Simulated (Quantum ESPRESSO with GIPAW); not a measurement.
## ZrO2: NMR parameters from first principles

Wanted: NMR shieldings for each site of ZrO2.

Calculated with Quantum ESPRESSO with GIPAW 8.0dev (patched build); DFT, PBEsol, plane-wave PAW (pslibrary 1.0.0 recipes), scalar-relativistic, GIPAW; a patched development version of the program.

## Step 1: Starting point

The structure is tetragonal, space group P4_2/mnm (No. 136). Conventional cell: a = 4.868 Å, b = 4.868 Å, c = 3.259 Å, α = 90.00°, β = 90.00°, γ = 90.00°. Nearest to Zr lie 6 O at 2.11 Å. Nearest to O lie 3 Zr at 2.11 Å. Farther neighbours and most contacts between anions are not listed.

As a file:

```cif
data_structure
_symmetry_space_group_name_H-M 'P 1'
_symmetry_Int_Tables_number 1
_cell_length_a 4.8677
_cell_length_b 4.8677
_cell_length_c 3.2588
_cell_angle_alpha 90.000
_cell_angle_beta 90.000
_cell_angle_gamma 90.000
_cell_volume 77.22
loop_
_atom_site_label
_atom_site_type_symbol
_atom_site_fract_x
_atom_site_fract_y
_atom_site_fract_z
_atom_site_occupancy
Zr1 Zr 0.50000 0.50000 0.50000 1
Zr2 Zr 0.00000 0.00000 0.00000 1
O3 O 0.30592 0.69408 0.00000 1
O4 O 0.80592 0.80592 0.50000 1
O5 O 0.19408 0.19408 0.50000 1
O6 O 0.69408 0.30592 0.00000 1
```

The cell is a computed entry of the Materials Project; it need not be the form that is stable at ambient conditions.

A relaxation of the atoms beforehand (Quantum ESPRESSO with GIPAW) moved none by more than 0.003 Å.

## Step 2: The SCF step

GIPAW is a response on top of the ground state, so the wavefunctions come first. Their errors pass straight into the induced current, hence the tight threshold. No empty states are asked for: the response is solved without them. The mesh has a spacing of 0.33 Å⁻¹ at most. The PAW files were made with ld1.x from the pslibrary 1.0.0 recipes, with GIPAW reconstruction switched on.

scf.in

```
&control
  calculation = 'scf'
  prefix = 'x'
  outdir = './tmp/'
  pseudo_dir = './'
/
&system
  ibrav = 0
  nat = 6
  ntyp = 2
  ecutwfc = 55
  ecutrho = 330
  nbnd = 24
/
&electrons
  conv_thr = 1.0d-10
  mixing_beta = 0.7
  electron_maxstep = 100
/
ATOMIC_SPECIES
  Zr 91.224 Zr.pbesol-spn-kjpaw_psl.1.0.0-gipaw.UPF
  O 15.999 O.pbesol-n-kjpaw_psl.1.0.0-gipaw.UPF
CELL_PARAMETERS angstrom
  4.86770750 0.00000000 0.00000000
  0.00000000 4.86770750 0.00000000
  0.00000000 0.00000000 3.25879982
ATOMIC_POSITIONS crystal
  Zr 0.50000000 0.50000000 0.50000000
  Zr 0.00000000 0.00000000 0.00000000
  O 0.30591814 0.69408186 -0.00000000
  O 0.80591814 0.80591814 0.50000000
  O 0.19408186 0.19408186 0.50000000
  O 0.69408186 0.30591814 0.00000000
K_POINTS automatic
  4 4 6 0 0 0
```

Launch:

```
> mpirun -np 4 pw.x -nk 4 -in scf.in > scf.out
```

The program printed:

```text
using ibrav=0 with symmetry is DISCOURAGED, use correct ibrav instead

     bravais-lattice index     =            0
     lattice parameter (alat)  =       9.1986  a.u.
     unit-cell volume          =     521.0786 (a.u.)^3
     number of atoms/cell      =            6
     number of atomic types    =            2
     number of electrons       =        48.00
     number of Kohn-Sham states=           24
     kinetic-energy cutoff     =      55.0000  Ry
     charge density cutoff     =     330.0000  Ry
     scf convergence threshold =      1.0E-10
     mixing beta               =       0.7000
     number of iterations used =            8  plain     mixing
     Exchange-correlation= SLA-PW-PSX-PSC
                           (   1   4  10   8   0   0   0)
[...]
Zr               12.00    91.22400     Zr( 1.00)
     O                 6.00    15.99900     O ( 1.00)

     16 Sym. Ops., with inversion, found ( 8 have fractional translation)
[...]
number of k points=    24
[...]
Dense  grid:    52763 G-vectors     FFT dimensions: (  54,  54,  36)

     Smooth grid:    28765 G-vectors     FFT dimensions: (  48,  48,  30)

     Check: negative core charge=   -0.000005

     Initial potential from superposition of free atoms

     starting charge      47.9961, renormalised to      48.0000
     Starting wfcs are   42 randomized atomic wfcs

     Self-consistent Calculation

     iteration #  1     ecut=    55.00 Ry     beta= 0.70
     Davidson diagonalization with overlap
     ethr =  1.00E-02,  avg # of iterations =  1.0

     total energy              =    -770.52927139 Ry
     estimated scf accuracy    <       2.20133036 Ry

     iteration #  2     ecut=    55.00 Ry     beta= 0.70
     Davidson diagonalization with overlap
     ethr =  4.59E-03,  avg # of iterations =  7.1

     total energy              =    -771.38940332 Ry
     estimated scf accuracy    <       2.70482645 Ry

     iteration #  3     ecut=    55.00 Ry     beta= 0.70
     Davidson diagonalization with overlap
     ethr =  4.59E-03,  avg # of iterations =  2.0

     total energy              =    -771.26621813 Ry
     estimated scf accuracy    <       0.55389395 Ry

[...]
c_bands:  1 eigenvalues not converged
     c_bands:  2 eigenvalues not converged
     c_bands:  5 eigenvalues not converged
     c_bands: 17 eigenvalues not converged on the other pools
[...]
c_bands: 1 eigenvalues not converged on the other pools
[...]
total energy              =    -771.77367244 Ry
[...]
iteration # 35     ecut=    55.00 Ry     beta= 0.70
     Davidson diagonalization with overlap
     ethr =  1.17E-12,  avg # of iterations =  2.6

     total energy              =    -771.77367244 Ry
     estimated scf accuracy    <          2.3E-09 Ry

     iteration # 36     ecut=    55.00 Ry     beta= 0.70
     Davidson diagonalization with overlap
     ethr =  1.17E-12,  avg # of iterations =  6.3

     End of self-consistent calculation
     [one-electron energies left out]

!    total energy              =    -771.77367244 Ry
     total all-electron energy =    -14988.110693 Ry
     estimated scf accuracy    <          9.9E-12 Ry

     The total energy is the sum of the following terms:
     one-electron contribution =     -78.00419379 Ry
     hartree contribution      =      67.39156113 Ry
     xc contribution           =     -65.32507809 Ry
     ewald contribution        =    -247.09595086 Ry
     one-center paw contrib.   =    -448.74001083 Ry

     convergence has been achieved in  36 iterations
[...]
JOB DONE.
```

Elapsed: 2.6 min, on 4 MPI ranks of Arm Neoverse N1, shared host; peak memory 0.62 GiB.

It converged in 36 cycles to an estimated accuracy of 1e-11 Ry, on 24 irreducible k-points.

## Step 3: GIPAW: job nmr

The job finds the current that a weak uniform field induces (applied as a long wave, q_gipaw) and the field that this current makes at each nucleus. On atoms with p or d valence electrons much of the paramagnetic part arises close to the nucleus, where the PAW partial waves rebuild the true states. pawproj makes the reconstruction use the PAW data sets' own projectors.

nmr.in

```
&inputgipaw
  job = 'nmr'
  prefix = 'x'
  tmp_dir = './tmp/'
  restart_mode = 'from_scratch'
  verbosity = 'low'
  q_gipaw = 0.01
  spline_ps = .true.
  conv_threshold = 1.0d-11
  use_nmr_macroscopic_shape = .false.
  pawproj(1) = .true.
  pawproj(2) = .true.
/
```

Launch:

```
> mpirun -np 4 gipaw.x -in nmr.in > nmr.out
```

The program printed:

```text
[banner, memory and clock lines left out]
[a note of our patched build left out]

     Parallelizing q-star over 1 images

     IMPORTANT: XC functional enforced from input :
     Exchange-correlation= PBESOL
                           (   1   4  10   8   0   0   0)
     Any further DFT definition will be discarded
     Please, verify this is what you really want

     Check: negative core charge=   -0.000005
[...]
projs nearly linearly dependent: l=0  n1,n2= 1, 2  s=  0.99376748
[...]
alpha_pv=     95.0564 eV

     spline_ps is .false., expect some extrapolation errors

     q-space interpolation up to    66.00 Rydberg

     GIPAW job: nmr
     NMR macroscopic correction: no
[...]
Computing the magnetic susceptibility     isolve=0    ethr=  0.1000E-10
     Starting from scratch
     k-point #    1 of    24      pool #  1    cpu time:       2.1
[...]
End of magnetic susceptibility calculation

     f-sum rule (1st term):
           -49.6509          0.0000          0.0000
             0.0000        -49.6509          0.0000
             0.0000          0.0000        -49.6444

     f-sum rule (2nd term):
            -0.6664          0.0000          0.0000
             0.0000         -0.6664          0.0000
             0.0000          0.0000         -0.6765

     f-sum rule (should be   -50.3077):
           -50.3172          0.0000          0.0000
             0.0000        -50.3172          0.0000
             0.0000          0.0000        -50.3208

[... susceptibilities left out ...]
     Contributions to the NMR chemical shifts: -------------------------------

     Macroscopic shape contribution in ppm:                    0.00
             0.0000          0.0000          0.0000
             0.0000          0.0000          0.0000
             0.0000          0.0000          0.0000

     Core contribution in ppm:

     Atom  1  Zr  pos: (  0.500000  0.500000  0.334737)  core sigma:        3666.73
     Atom  2  Zr  pos: (  0.000000  0.000000  0.000000)  core sigma:        3666.73
     Atom  3  O   pos: (  0.305918  0.694082  0.000000)  core sigma:         270.50
     Atom  4  O   pos: (  0.805918  0.805918  0.334737)  core sigma:         270.50
     Atom  5  O   pos: (  0.194082  0.194082  0.334737)  core sigma:         270.50
     Atom  6  O   pos: (  0.694082  0.305918  0.000000)  core sigma:         270.50

     Bare contribution in ppm:

     Atom  1  Zr  pos: (  0.500000  0.500000  0.334737)  bare sigma:         -34.95
[...]
Atom  2  Zr  pos: (  0.000000  0.000000  0.000000)  bare sigma:         -34.95
[...]
Atom  3  O   pos: (  0.305918  0.694082  0.000000)  bare sigma:         -61.54
[...]
Atom  4  O   pos: (  0.805918  0.805918  0.334737)  bare sigma:         -61.54
[...]
Atom  5  O   pos: (  0.194082  0.194082  0.334737)  bare sigma:         -61.54
[...]
Atom  6  O   pos: (  0.694082  0.305918  0.000000)  bare sigma:         -61.54
[...]
Diamagnetic contribution in ppm:

     Atom  1  Zr  pos: (  0.500000  0.500000  0.334737)  dia sigma:         -27.44
[...]
Atom  2  Zr  pos: (  0.000000  0.000000  0.000000)  dia sigma:         -27.44
[...]
Atom  3  O   pos: (  0.305918  0.694082  0.000000)  dia sigma:          17.58
[...]
Atom  4  O   pos: (  0.805918  0.805918  0.334737)  dia sigma:          17.58
[...]
Atom  5  O   pos: (  0.194082  0.194082  0.334737)  dia sigma:          17.58
[...]
Atom  6  O   pos: (  0.694082  0.305918  0.000000)  dia sigma:          17.58
[...]
Paramagnetic contribution in ppm:

     Atom  1  Zr  pos: (  0.500000  0.500000  0.334737)  para sigma:       -2968.36
[...]
Atom  2  Zr  pos: (  0.000000  0.000000  0.000000)  para sigma:       -2968.36
[...]
Atom  3  O   pos: (  0.305918  0.694082  0.000000)  para sigma:        -214.61
[...]
Atom  4  O   pos: (  0.805918  0.805918  0.334737)  para sigma:        -214.61
[...]
Atom  5  O   pos: (  0.194082  0.194082  0.334737)  para sigma:        -214.61
[...]
Atom  6  O   pos: (  0.694082  0.305918  0.000000)  para sigma:        -214.61
[...]
Paramagnetic US occ-occ contribution in ppm:

     Atom  1  Zr  pos: (  0.500000  0.500000  0.334737)  para_oo sigma:         -12.73
[...]
Atom  2  Zr  pos: (  0.000000  0.000000  0.000000)  para_oo sigma:         -12.73
[...]
Atom  3  O   pos: (  0.305918  0.694082  0.000000)  para_oo sigma:           1.10
[...]
Atom  4  O   pos: (  0.805918  0.805918  0.334737)  para_oo sigma:           1.10
[...]
Atom  5  O   pos: (  0.194082  0.194082  0.334737)  para_oo sigma:           1.10
[...]
Atom  6  O   pos: (  0.694082  0.305918  0.000000)  para_oo sigma:           1.10
[...]
Paramagnetic US L_R Q_R contribution in ppm:

     Atom  1  Zr  pos: (  0.500000  0.500000  0.334737)  para_lq sigma:        1016.94
[...]
Atom  2  Zr  pos: (  0.000000  0.000000  0.000000)  para_lq sigma:        1016.94
[...]
Atom  3  O   pos: (  0.305918  0.694082  0.000000)  para_lq sigma:        -211.53
[...]
Atom  4  O   pos: (  0.805918  0.805918  0.334737)  para_lq sigma:        -211.53
[...]
Atom  5  O   pos: (  0.194082  0.194082  0.334737)  para_lq sigma:        -211.53
[...]
Atom  6  O   pos: (  0.694082  0.305918  0.000000)  para_lq sigma:        -211.53
[...]
Total NMR chemical shifts in ppm: ---------------------------------------
     (adopting the Simpson convention for anisotropy and asymmetry)-----------

     Atom  1  Zr  pos: (  0.500000  0.500000  0.334737)  Total sigma:        1640.18
          1648.5997        176.9502          0.0000
           176.9502       1648.5997          0.0000
             0.0000         -0.0000       1623.3503

     Zr      1    anisotropy:    278.05    eta:    0.8184
[...]
Atom  2  Zr  pos: (  0.000000  0.000000  0.000000)  Total sigma:        1640.18
[... its tensor is left out ...]
     Atom  3  O   pos: (  0.305918  0.694082  0.000000)  Total sigma:        -198.50
          -201.5075       -133.8929         -0.0000
          -133.8929       -201.5075         -0.0000
             0.0000         -0.0000       -192.4956

     O       3    anisotropy:   -205.35    eta:    0.9122
[...]
Atom  4  O   pos: (  0.805918  0.805918  0.334737)  Total sigma:        -198.50
[... its tensor is left out ...]
     Atom  5  O   pos: (  0.194082  0.194082  0.334737)  Total sigma:        -198.50
[... its tensor is left out ...]
     Atom  6  O   pos: (  0.694082  0.305918  0.000000)  Total sigma:        -198.50
[... its tensor is left out ...]
```

Elapsed: 11 min, on 4 MPI ranks; peak memory 0.33 GiB; 42 min of CPU time.

The f-sum rule is met to 0.013 of 50.3 (0.03 %). Converged shieldings require that this miss be small, but a small miss does not prove them.

From the symmetric part of each tensor, with principal values σ11 ≤ σ22 ≤ σ33: σ_iso is their mean, the span is σ33 − σ11 and the skew 3(σ_iso − σ22)/span. (gipaw.x prints an anisotropy in another convention.)

```tsv
site	atom no.	atoms in cell	σ_iso (ppm)	span (ppm)	skew
Zr	1	2	1640	354	0.14
O	3	4	-198.5	267.8	-0.07
```

The macroscopic shape term is switched off. For a spherical sample the valence susceptibility of this run would add about 4 ppm to every site, a rough estimate, since the susceptibility converges slowly and lacks part of the PAW terms. Differences within the crystal don't depend on it, but shieldings of different compounds can't be compared to better than a few ppm without it.

In this run the largest span among the lighter atoms is that of O (site symmetry m2m), with principal values -335.4, -192.5 and -67.6 ppm.

17O and 91Zr also have a quadrupolar coupling here. It is not given: on PAW files the efg job of this gipaw.x leaves out the augmentation charge of neighbouring atoms and can miss by tens of per cent.

## Step 4: NMR parameters by site

Covalently bonded atoms count as neighbours within 1.18 times the sum of their radii. Otherwise a cation's neighbours lie within 1.2 times its shortest bond (1.3 for large cations, each anion's radius taken off where they differ), and an anion's are the cations that count it.

```tsv
site	atom no.	atoms in cell	surroundings	bonds (Å)	σ_iso (ppm)
Zr	1	2	ZrO6	2.107	1640
O	3	4	bound to Zr3	2.107	-198.5
```

## Step 5: What came out

- 17O shielding without shape term: -198.5 ppm
- 91Zr shielding without shape term: 1640 ppm

In words: 17O has one site (bound to Zr3), with isotropic shielding -198.5 ppm (shape term left out). A shift needs a reference, δ = σ_ref − σ, fixed on measured compounds; for 17O of this kind at this level too few were at hand, or they scattered too widely about a line, so none is given. No sound run at another cutoff or mesh is at hand, so convergence rests on the f-sum rule and on experience with these files. The scalar-relativistic files are used with non-relativistic response operators, which weighs most on the heavy atoms' own shieldings. This build of gipaw.x prints that it is not audited and that its numbers are no references by themselves. It also reports spline_ps as false although the input sets it; why was not traced. pw.x warned of eigenvalues not converged in some cycles of 4 ground-state runs, which then met the threshold.

[Banner, clock, file and message-heading lines were taken out of the pw.x and gipaw.x logs.]

[Logs are printed without paths, hosts, clocks, repeated set-up lines and the standing remarks that a program may print on its own settings, such as how far it seeks lower states.]

[Hosts, paths, dates, database ids (printed as entryN), source tags and the programs' standing remarks are cut or masked in the printed files.]

[Where no reference line passes its bar on scatter, no shift is given, so a measured shift of this compound may stand uncompared.]
